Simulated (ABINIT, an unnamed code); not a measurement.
# AlGaN2 (P3m1): Bethe-Salpeter spectra with ABINIT, part 2 of 3

Wanted: excitons and ε₂ of AlGaN2 (P3m1), with cost.

ABINIT 10.8.3.22 (patched build) and the unnamed code; LDA and many-body steps on it, plane waves. Known limits of the many-body steps: not at the basis limit; exchange with frozen shells missing; no spin-orbit coupling; coarse k mesh; bindings not settled in the k mesh.

So far. Step 5 (Excitons): The lowest state lies at 3.197 eV, 0.602 eV under the direct gap. Step 6 (Triplet (no exchange term)): The lowest triplet lies at 3.108 eV; without spin-orbit coupling triplets are dark, so no spectrum is read.

### Step 7. Beyond Tamm-Dancoff

Level of this step: Bethe-Salpeter equation on LDA with a scissors shift, plane waves, norm-conserving pseudopotentials (ABINIT).

File run.abi:

```
acell 3*1.0 Angstrom
rprim 
  3.145282644058 -0.000000000015 0.000000000000
  -1.572641322016 2.723894671844 0.000000000000
  0.000000000000 0.000000000000 5.096893730000
ntypat 3
znucl 13 31 7
natom 4
typat 1 2 3 3
xred 
  0.000000000000 0.000000000000 0.999263770000
  0.666666666667 0.333333333333 0.497174210000
  0.666666666667 0.333333333333 0.111803640000
  0.000000000000 0.000000000000 0.628158390000
pp_dirpath "pseudos"
pseudos "Al.upf, Ga.upf, N.upf"
ecut 36
ngkpt 3 3 2
nshiftk 1
shiftk 0 0 0
kptopt 1
chksymbreak 0
istwfk *1
occopt 1
irdwfk 1
optdriver 99
bs_calctype 1
mbpt_sciss 0.878 eV
bs_loband 9
nband 15
bs_exchange_term 1
bs_coulomb_term 11
bs_coupling 1
bs_algorithm 1
bs_freq_mesh 0 8 0.05 eV
zcut 0.15 eV
ecuteps 3.6
ecutwfn 18
inclvkb 2
irdscr 1
indata_prefix "in"
outdata_prefix "out"
tmpdata_prefix "tmp"
```

On the command line:

```sh
$ abinit run.abi > log
```

Numbers of over 12 decimals in the logs are rounded to 6 here.

The program printed:

```text
.Version 10.8.3.22 of ABINIT. v10.8.2 released Aug 2026.

 Symmetries : space group P3 m 1 (#156); Bravais hP (primitive hexag.)
[... echo of the input left out ...]
== DATASET  1 ==================================================================
-   mpi_nproc: 1, omp_nthreads: -1 (-1 if OMP is not activated)

--- !DatasetInfo
iteration_state: {dtset: 1, }
dimensions: {natom: 4, nkpt: 6, mband: 15, nsppol: 1, nspinor: 1, nspden: 1, mpw: 1099, }
cutoff_energies: {ecut:  18.0, pawecutdg:  -1.0, }
electrons: {nelect:   2.60000000E+01, charge:   0.00000000E+00, occopt:   1.00000000E+00, tsmear:   1.00000000E-02, }

 Exciton: Calculation of dielectric properties by solving the Bethe-Salpeter equation
 in frequency domain and reciprocal space on a transitions basis set.
 Based on a program developed by L. Reining, V. Olevano, F. Sottile,
 S. Albrecht, and G. Onida. Incorporated in ABINIT by M. Giantomassi.

.Using double precision arithmetic ; gwpc =  8

[... cell and pseudopotentials left out ...]
--------------------------------------------------------------------------------

 ==== K-mesh for the wavefunctions ====
 Number of points in the irreducible wedge :     6
[... list of points left out ...]
 Together with  6 symmetry operations and time-reversal symmetry
 yields    18 points in the full Brillouin Zone.

 ==== Q-mesh for the screening function ====
 Number of points in the irreducible wedge :     6
[... list of points left out ...]
 Together with  6 symmetry operations and time-reversal symmetry
 yields    18 points in the full Brillouin Zone.

 vcoul_init : cutoff-mode = AUXILIARY_FUNCTION
 q-points for optical limit:   1
     1)      0.000010    0.000020    0.000030
 setmesh: FFT mesh size selected  =    15x   15x   27
[...]
q = (  0.819237  0.000000  0.000000) [r.l.u.]
 q = (  0.000000  0.819237  0.000000) [r.l.u.]
 q = (  0.000000  0.000000  1.532938) [r.l.u.]
 q = (  0.945973 -0.472986  0.000000) [r.l.u.]
 q = ( -0.000000  0.819237  0.000000) [r.l.u.]
 q = (  0.000000  0.000000  1.532938) [r.l.u.]
 Number of electrons calculated from density =   25.8405; Expected =   26.0000
 average of density, n =  0.087690
 r_s =    1.3963
 omega_plasma =   28.5647 [eV]

. Writing resonant excitonic Hamiltonian on file out_BSR; file size=   0.00 [Gb].
. Writing coupling excitonic Hamiltonian on file out_BSC; file size=   0.00 [Gb].
. Direct diagonalization of the full excitonic Hamiltonian, Matrix size= 360
. Using LAPACK sequential version to solve FHv = ev with H positive definite.
 First excitonic eigenvalue:    3.20 [eV].
 Last  excitonic eigenvalue:   13.56 [eV].

 GW  direct gap       3.80  0.00 [eV]
 EXC direct gap       3.20  0.00 [eV]
 EXC binding energy   0.60  0.00 [eV]

 Excitonic eigenvalues up to the GW energy gap [eV]
181 (  3.20  0.00)
182 (  3.20  0.00)
183 (  3.34  0.00)

 Macroscopic dielectric function:
 omega [eV] <KS_RPA_nlf>  <GW_RPA_nlf>  <BSE>
   0.0000   5.3372   0.0000   4.6770   0.0000   5.2760   0.0000
   0.0500   5.3378   0.0035   4.6773   0.0018   5.2766   0.0032
   0.1000   5.3395   0.0069   4.6782   0.0036   5.2781   0.0064
[...]
0.4000   5.3744   0.0285   4.6963   0.0146   5.3102   0.0261
   0.4500   5.3844   0.0323   4.7014   0.0165   5.3194   0.0296

 Writing KS-RPA macroscopic dielectric function without local fields to file: out_RPA_NLF_MDF
 Writing GW-RPA macroscopic dielectric function without local fields to file: out_GW_NLF_MDF
 Writing EXC Macroscopic dielectric function to file: out_EXC_MDF

== END DATASET(S) ==============================================================
================================================================================

 -outvars: echo values of variables after computation  --------
           etotal      0.0000000000E+00
            nband          15
             nkpt           6
          spgroup         156
 [... the other variables as echoed above ...]

 Calculation completed.
```

Numbers from this step:

```yaml
direct_gap_of_the_transition_levels: 3.799 eV
transitions_in_the_window: 180
lowest_state: 3.2 eV
binding_of_the_lowest_state_below_the_direct_gap: 0.5990 eV
coulomb_term_of_one_mesh_cell: 0.6707 eV
```

The binding is 0.89 times the screened Coulomb term of one mesh cell (0.67 eV), so it is not shown settled.

The lowest state lies at 3.200 eV, 0.599 eV under the direct gap.

### Step 8. RPA with local fields (no direct term)

run.abi: that of step 7 with these lines changed.

```diff
@@ -28,9 +28,9 @@
 mbpt_sciss 0.878 eV
-bs_loband 9
-nband 15
+bs_loband 8
+nband 17
 bs_exchange_term 1
-bs_coulomb_term 11
-bs_coupling 1
-bs_algorithm 1
-bs_freq_mesh 0 8 0.05 eV
+bs_coulomb_term 0
+bs_coupling 0
+bs_algorithm 2
+bs_freq_mesh 0 10 0.1 eV
 zcut 0.15 eV
@@ -40,2 +40,4 @@
 irdscr 1
+bs_haydock_niter 300
+bs_haydock_tol -0.02 0
 indata_prefix "in"
```

On the command line:

```sh
$ abinit run.abi > log
```

The program printed:

```text
.Version 10.8.3.22 of ABINIT. v10.8.2 released Aug 2026.

 Symmetries : space group P3 m 1 (#156); Bravais hP (primitive hexag.)
[... echo of the input left out ...]
== DATASET  1 ==================================================================
-   mpi_nproc: 1, omp_nthreads: -1 (-1 if OMP is not activated)

--- !DatasetInfo
iteration_state: {dtset: 1, }
dimensions: {natom: 4, nkpt: 6, mband: 17, nsppol: 1, nspinor: 1, nspden: 1, mpw: 1099, }
cutoff_energies: {ecut:  18.0, pawecutdg:  -1.0, }
[...]
0.1000   6.2606   0.0072   5.5219   0.0038   5.3659   0.0035
   0.2000   6.2678   0.0146   5.5258   0.0077   5.3694   0.0070
[...]
0.8000   6.4201   0.0649   5.6047   0.0327   5.4412   0.0297
   0.9000   6.4664   0.0755   5.6279   0.0374   5.4623   0.0340

== END DATASET(S) ==============================================================
================================================================================

 -outvars: echo values of variables after computation  --------
           etotal      0.0000000000E+00
            nband          17
             nkpt           6
          spgroup         156
 [... the other variables as echoed above ...]

 Calculation completed.
```

Numbers from this step:

```
direct gap of the transition levels : 3.799 eV
transitions in the window           : 432
```

### Step 9. Dielectric constant by perturbation theory

This step: unnamed code; DFT, LDA, linear response to an electric field, plane waves, PAW.

The response to a uniform field gives ε∞, a yardstick for the screening that GW builds on its mesh.

File input.yaml:

```yaml
crystal:
  lattice:
    - [3.1452826441, 0.0, 0.0]
    - [-1.572641322, 2.7238946718, 0.0]
    - [0.0, 0.0, 5.09689373]
  atoms:
    - { symbol: Al, position: [0.0, 0.0, 0.99926377] }
    - { symbol: Ga, position: [0.6666666667, 0.3333333333, 0.49717421] }
    - { symbol: "N", position: [0.6666666667, 0.3333333333, 0.11180364] }
    - { symbol: "N", position: [0.0, 0.0, 0.62815839] }
kpoints:
  mp_grid: { grid: [6, 6, 4] }
hamiltonian:
  xc: lda
scf:
  occupations: { method: fixed }
dielectric: {}
```

On the command line:

```sh
$ dft run input.yaml --threads 1 --pin off --max-ram 1382MiB --backend cpu --events-out ev --progress --plain --runs-dir out
```

The program printed:

```text
Engine: dft, aarch64-unknown-linux-gnu
Pseudopotentials: kind: paw
Pseudopotential: Al, paw, valence charge 3, recommended cutoff 420 eV (normal), Al.paw
Pseudopotential: Ga, paw, valence charge 13, recommended cutoff 420 eV (normal), Ga.paw
Pseudopotential: N, paw, valence charge 5, recommended cutoff 420 eV (normal), N.paw
Functional definition: SPW92
  exchange = slater_x
  correlation = pw_c
[...]
-0.00000    2.60562   -0.00000
[...]
site 2:
[...]
-0.00000    0.00000   -2.72010
    site 3:
        -2.64602    0.00000   -0.00000
         0.00000   -2.64602    0.00000
        -0.00000    0.00000   -2.68437
  Z* charge neutrality: 3.068e-3 e pre-enforcement
  solved inside a basis spanned on kpoints, on 10×10×6 k-points, its susceptibility summed on 12×12×8: ε∞ is read to err by 1.7e-2, Z* by 1.5e-2 e (field_mesh: kpoints solves on kpoints); Z* is corrected for what the basis lacks
[key lines of the parts left out:]
SCF converged after 9 iterations
Free energy (F): -4971.900831 eV
Fermi energy:    8.207758 eV
```

The job ended after 93 s (1 thread; peak memory 0.82 GiB).

The field response gives a mean ε∞ of 5.11, which the model screening below takes as its input.

### Step 10. Model screening

This step: ABINIT 10.8.3.22 (patched build); Bethe-Salpeter equation on LDA with a scissors shift, plane waves, norm-conserving pseudopotentials.

run.abi: that of step 8 with these lines changed.

```diff
@@ -31,3 +31,3 @@
 bs_exchange_term 1
-bs_coulomb_term 0
+bs_coulomb_term 21
 bs_coupling 0
@@ -39,3 +39,4 @@
 inclvkb 2
-irdscr 1
+mdf_epsinf 5.11
+irdden 1
 bs_haydock_niter 300
```

On the command line:

```sh
$ abinit run.abi > log
```

The program printed:

```text
.Version 10.8.3.22 of ABINIT. v10.8.2 released Aug 2026.

 Symmetries : space group P3 m 1 (#156); Bravais hP (primitive hexag.)
[... echo of the input left out ...]
== DATASET  1 ==================================================================
-   mpi_nproc: 1, omp_nthreads: -1 (-1 if OMP is not activated)

--- !DatasetInfo
iteration_state: {dtset: 1, }
dimensions: {natom: 4, nkpt: 6, mband: 17, nsppol: 1, nspinor: 1, nspden: 1, mpw: 1099, }
cutoff_energies: {ecut:  18.0, pawecutdg:  -1.0, }
[...]
0.1000   6.2606   0.0072   5.5219   0.0038   6.6160   0.0083
   0.2000   6.2678   0.0146   5.5258   0.0077   6.6243   0.0167
[...]
0.8000   6.4201   0.0649   5.6047   0.0327   6.7990   0.0743
   0.9000   6.4664   0.0755   5.6279   0.0374   6.8519   0.0863

== END DATASET(S) ==============================================================
================================================================================

 -outvars: echo values of variables after computation  --------
           etotal      0.0000000000E+00
            nband          17
             nkpt           6
          spgroup         156
 [... the other variables as echoed above ...]

 Calculation completed.
```

This step gave:

```
direct gap of the transition levels : 3.799 eV
transitions in the window           : 432
Coulomb term of one mesh cell       : 0.8678 eV
```

Mean over the three Cartesian directions of q; broadening 0.15 eV; transition window only. Limits: finite bands, cutoff and mesh; exchange with frozen shells missing; no spin-orbit coupling; coarse k mesh; exciton not shown settled in the k mesh. Table of ε₂ by photon energy; read off at these points:

| photon energy (eV) | BSE | no electron-hole interaction | Kohn-Sham, no shift |
| --- | --- | --- | --- |
| 0.00 | 0 | 0 | 0 |
| 0.30 | 0.0253 | 0.0116 | 0.0220 |
| 0.70 | 0.0632 | 0.0281 | 0.0552 |
| 1.00 | 0.0993 | 0.0424 | 0.0871 |
| 1.40 | 0.170 | 0.0659 | 0.150 |
| 1.70 | 0.258 | 0.0895 | 0.233 |
| 2.10 | 0.508 | 0.136 | 0.481 |
| 2.40 | 1.03 | 0.194 | 1.06 |
| 2.80 | 5.47 | 0.351 | 7.43 |
| 3.00 | 16.0 | 0.517 | 12.3 |
| 3.10 | 14.7 | 0.651 | 8.20 |
| 3.40 | 3.29 | 1.67 | 1.70 |
| 3.80 | 0.972 | 13.0 | 0.662 |
| 4.10 | 0.772 | 3.96 | 0.554 |
| 4.50 | 0.806 | 0.896 | 0.598 |
| 4.80 | 1.53 | 0.613 | 1.14 |
| 5.10 | 6.25 | 0.527 | 4.11 |
| 5.20 | 5.56 | 0.531 | 3.11 |
| 5.50 | 2.24 | 0.722 | 1.59 |
| 5.90 | 5.08 | 3.31 | 2.84 |
| 6.20 | 16.8 | 1.91 | 6.89 |
| 6.40 | 19.0 | 1.59 | 12.5 |
| 6.60 | 13.7 | 1.80 | 15.2 |
| 6.90 | 10.2 | 4.74 | 12.1 |
| 7.20 | 9.39 | 9.20 | 10.9 |
| 7.60 | 12.8 | 15.6 | 20.7 |
| 7.70 | 12.8 | 14.6 | 16.1 |
| 7.90 | 7.34 | 11.6 | 7.52 |
| 8.30 | 5.32 | 13.0 | 7.82 |
| 8.60 | 3.50 | 14.9 | 3.75 |
| 9.00 | 1.82 | 6.36 | 2.75 |
| 9.30 | 3.88 | 5.98 | 4.72 |
| 9.60 | 4.71 | 2.67 | 5.85 |
| 9.70 | 3.74 | 2.31 | 4.87 |
| 10.00 | 2.72 | 3.74 | 3.91 |

### Step 11. Empty states on the mesh, 6×6×4 mesh, 29 bands

This step: DFT, LDA, plane waves, norm-conserving pseudopotentials.

File run.abi:

```
acell 3*1.0 Angstrom
rprim 
  3.145282644058 -0.000000000015 0.000000000000
  -1.572641322016 2.723894671844 0.000000000000
  0.000000000000 0.000000000000 5.096893730000
ntypat 3
znucl 13 31 7
natom 4
typat 1 2 3 3
xred 
  0.000000000000 0.000000000000 0.999263770000
  0.666666666667 0.333333333333 0.497174210000
  0.666666666667 0.333333333333 0.111803640000
  0.000000000000 0.000000000000 0.628158390000
pp_dirpath "pseudos"
pseudos "Al.upf, Ga.upf, N.upf"
ecut 36
ngkpt 6 6 4
nshiftk 1
shiftk 0.11 0.21 0.31
kptopt 3
chksymbreak 0
iscf -2
irdden 1
istwfk *1
nband 29
nbdbuf 4
tolwfr 1e-09
nstep 60
prtvol 0
indata_prefix "in"
outdata_prefix "out"
tmpdata_prefix "tmp"
```

On the command line:

```sh
$ abinit run.abi > log
```

The program printed:

```text
.Version 10.8.3.22 of ABINIT. v10.8.2 released Aug 2026.

 Symmetries : space group P3 m 1 (#156); Bravais hP (primitive hexag.)
[... echo of the input left out ...]
== DATASET  1 ==================================================================
-   mpi_nproc: 1, omp_nthreads: -1 (-1 if OMP is not activated)

--- !DatasetInfo
iteration_state: {dtset: 1, }
dimensions: {natom: 4, nkpt: 144, mband: 29, nsppol: 1, nspinor: 1, nspden: 1, mpw: 3059, }
cutoff_energies: {ecut:  36.0, pawecutdg:  -1.0, }
[...]
0.15263    0.15659    0.18373    0.19437    0.19654    0.31591    0.40449    0.54523
   0.57433    0.58219    0.61986    0.63827    0.64399    0.72323    0.74336    0.77028
   0.84450    0.85626    0.88506    0.94959    1.03302
 prteigrs : prtvol=0 or 1, do not print more k-points.

== END DATASET(S) ==============================================================
================================================================================

 -outvars: echo values of variables after computation  --------
            nband          29
             nkpt         144
          spgroup         156
 [... the other variables as echoed above ...]

 Calculation completed.
```

Numbers from this step:

- gap: 3.248 eV
- k of the valence top: 0.0183, 0.035, 0.0775
- k of the conduction bottom: 0.0183, 0.035, 0.0775
- least direct gap: 3.248 eV
- k points computed: 144
- lowest point of the top converged band, above the valence top: 17.61 eV

On this mesh the gap is 3.248 eV.

### Step 12. Denser, shifted k mesh (6×6×4)

This step: Bethe-Salpeter equation on LDA with a scissors shift, plane waves, norm-conserving pseudopotentials.

run.abi: that of step 11 with these lines changed.

```diff
@@ -22,10 +22,23 @@
 chksymbreak 0
-iscf -2
+istwfk *1
+occopt 1
+irdwfk 1
+optdriver 99
+bs_calctype 1
+mbpt_sciss 0.878 eV
+bs_loband 8
+nband 17
+bs_exchange_term 1
+bs_coulomb_term 21
+bs_coupling 0
+bs_algorithm 2
+bs_freq_mesh 0 10 0.1 eV
+zcut 0.15 eV
+ecuteps 3
+ecutwfn 18
+inclvkb 2
+mdf_epsinf 5.11
 irdden 1
-istwfk *1
-nband 29
-nbdbuf 4
-tolwfr 1e-09
-nstep 60
-prtvol 0
+bs_haydock_niter 300
+bs_haydock_tol -0.02 0
 indata_prefix "in"
```

On the command line:

```sh
$ abinit run.abi > log
```

The program printed:

```text
.Version 10.8.3.22 of ABINIT. v10.8.2 released Aug 2026.

 Symmetries : space group P3 m 1 (#156); Bravais hP (primitive hexag.)
[... echo of the input left out ...]
== DATASET  1 ==================================================================
-   mpi_nproc: 1, omp_nthreads: -1 (-1 if OMP is not activated)

--- !DatasetInfo
iteration_state: {dtset: 1, }
dimensions: {natom: 4, nkpt: 144, mband: 17, nsppol: 1, nspinor: 1, nspden: 1, mpw: 1093, }
cutoff_energies: {ecut:  18.0, pawecutdg:  -1.0, }
[...]
0.1000   4.4447   0.0024   4.0617   0.0016   4.6604   0.0028
   0.2000   4.4471   0.0048   4.0632   0.0031   4.6632   0.0056
[...]
0.8000   4.4955   0.0199   4.0947   0.0128   4.7207   0.0236
   0.9000   4.5096   0.0226   4.1038   0.0145   4.7375   0.0269

== END DATASET(S) ==============================================================
================================================================================

 -outvars: echo values of variables after computation  --------
           etotal      0.0000000000E+00
            nband          17
             nkpt         144
          spgroup         156
 [... the other variables as echoed above ...]

 Calculation completed.
```

This step gave:

```yaml
direct_gap_of_the_transition_levels: 4.126 eV
transitions_in_the_window: 3456
coulomb_term_of_one_mesh_cell: 0.4339 eV
```

Mean over the three Cartesian directions of q; broadening 0.15 eV; transition window only. Limits: finite bands, cutoff and mesh; exchange with frozen shells missing; no spin-orbit coupling; exciton not shown settled in the k mesh. The ε₂ by photon energy; read off at these points:

| photon energy (eV) | BSE | no electron-hole interaction | Kohn-Sham, no shift |
| --- | --- | --- | --- |
| 0.00 | 0 | 0 | 0 |
| 0.30 | 0.00857 | 0.00473 | 0.0072 |
| 0.50 | 0.0144 | 0.0079 | 0.0122 |
| 0.80 | 0.0238 | 0.0129 | 0.0200 |
| 1.10 | 0.0341 | 0.0182 | 0.0288 |
| 1.40 | 0.0461 | 0.0241 | 0.0390 |
| 1.60 | 0.0554 | 0.0284 | 0.047 |
| 1.90 | 0.0724 | 0.0357 | 0.0620 |
| 2.20 | 0.0950 | 0.0445 | 0.0834 |
| 2.40 | 0.115 | 0.0515 | 0.104 |
| 2.70 | 0.160 | 0.0647 | 0.162 |
| 3.00 | 0.243 | 0.0833 | 0.357 |
| 3.20 | 0.361 | 0.101 | 0.912 |
| 3.50 | 1.02 | 0.148 | 0.879 |
| 3.80 | 2.15 | 0.278 | 1.03 |
| 4.10 | 2.34 | 0.996 | 1.22 |
| 4.30 | 1.93 | 0.891 | 1.39 |
| 4.60 | 3.24 | 1.16 | 1.88 |
| 4.90 | 3.75 | 1.06 | 1.80 |
| 5.10 | 4.07 | 1.41 | 2.41 |
| 5.40 | 4.44 | 1.74 | 2.30 |
| 5.70 | 4.54 | 1.79 | 4.25 |
| 5.90 | 6.89 | 2.12 | 5.69 |
| 6.10 | 10.9 | 2.52 | 6.46 |
| 6.20 | 9.82 | 2.36 | 6.43 |
| 6.50 | 7.03 | 3.48 | 6.33 |
| 6.80 | 6.85 | 5.82 | 7.55 |
| 7.00 | 7.90 | 6.51 | 7.19 |
| 7.30 | 6.89 | 6.27 | 7.42 |
| 7.60 | 7.11 | 7.17 | 8.09 |
| 7.80 | 6.95 | 7.45 | 7.15 |
| 8.10 | 5.30 | 7.29 | 6.67 |
| 8.40 | 4.80 | 8.41 | 6.45 |
| 8.60 | 4.49 | 7.31 | 5.84 |
| 8.90 | 4.07 | 6.90 | 5.51 |
| 9.20 | 3.60 | 6.66 | 5.79 |
| 9.50 | 3.88 | 5.82 | 5.18 |
| 9.70 | 3.66 | 5.38 | 5.03 |
| 10.00 | 3.57 | 5.84 | 4.69 |

### Step 13. Empty states on the mesh, 6×6×4 mesh, 29 bands

This step: DFT, LDA, plane waves, norm-conserving pseudopotentials.

run.abi: that of step 12 with these lines changed.

```diff
@@ -22,23 +22,10 @@
 chksymbreak 0
+iscf -2
+irdden 1
 istwfk *1
-occopt 1
-irdwfk 1
-optdriver 99
-bs_calctype 1
-mbpt_sciss 0.878 eV
-bs_loband 8
-nband 17
-bs_exchange_term 1
-bs_coulomb_term 21
-bs_coupling 0
-bs_algorithm 2
-bs_freq_mesh 0 10 0.1 eV
-zcut 0.15 eV
-ecuteps 3
-ecutwfn 18
-inclvkb 2
-mdf_epsinf 5.11
-irdden 1
-bs_haydock_niter 300
-bs_haydock_tol -0.02 0
+nband 29
+nbdbuf 4
+tolwfr 1e-09
+nstep 60
+prtvol 0
 indata_prefix "in"
```

On the command line:

```sh
$ abinit run.abi > log
```

The program printed:

```text
.Version 10.8.3.22 of ABINIT. v10.8.2 released Aug 2026.

 Symmetries : space group P3 m 1 (#156); Bravais hP (primitive hexag.)
[... echo of the input left out ...]
== DATASET  1 ==================================================================
-   mpi_nproc: 1, omp_nthreads: -1 (-1 if OMP is not activated)

--- !DatasetInfo
iteration_state: {dtset: 1, }
dimensions: {natom: 4, nkpt: 144, mband: 29, nsppol: 1, nspinor: 1, nspden: 1, mpw: 3059, }
cutoff_energies: {ecut:  36.0, pawecutdg:  -1.0, }
[...]
0.15263    0.15659    0.18373    0.19437    0.19654    0.31591    0.40449    0.54523
   0.57433    0.58219    0.61986    0.63827    0.64399    0.72323    0.74336    0.77028
   0.84450    0.85626    0.88506    0.94959    1.03302
 prteigrs : prtvol=0 or 1, do not print more k-points.

== END DATASET(S) ==============================================================
================================================================================

 -outvars: echo values of variables after computation  --------
            nband          29
             nkpt         144
          spgroup         156
 [... the other variables as echoed above ...]

 Calculation completed.
```

This step gave:

- gap: 3.248 eV
- k of the valence top: 0.0183, 0.035, 0.0775
- k of the conduction bottom: 0.0183, 0.035, 0.0775
- least direct gap: 3.248 eV
- k points computed: 144
- lowest point of the top converged band, above the valence top: 17.61 eV

On this mesh the gap is 3.248 eV.

(Part 2 of 3 ends here.)

[Paths, hosts, dates, memory and timing lines, banners, echoed tables and standing remarks are left out of the program output.]

[Logs are printed without paths, hosts, clocks, repeated set-up lines and the standing remarks that a program may print on its own settings, such as how far it seeks lower states.]

[Runs of the session that timed out or met a known fault of the program may be left out.]

[Hosts, paths, dates, database ids (printed as entryN), source tags and the programs' standing remarks are cut or masked in the printed files.]

[G0W0 gaps are taken among the corrected bands and points alone; a level outside them can change the order at an edge.]

[Where the unnamed code stands beside ABINIT at settings called matched, ABINIT's density can come from a denser mesh and the files from another edition; pairs whose starting gaps differed by over 0.03 eV were left out, so agreement reads better than it is.]
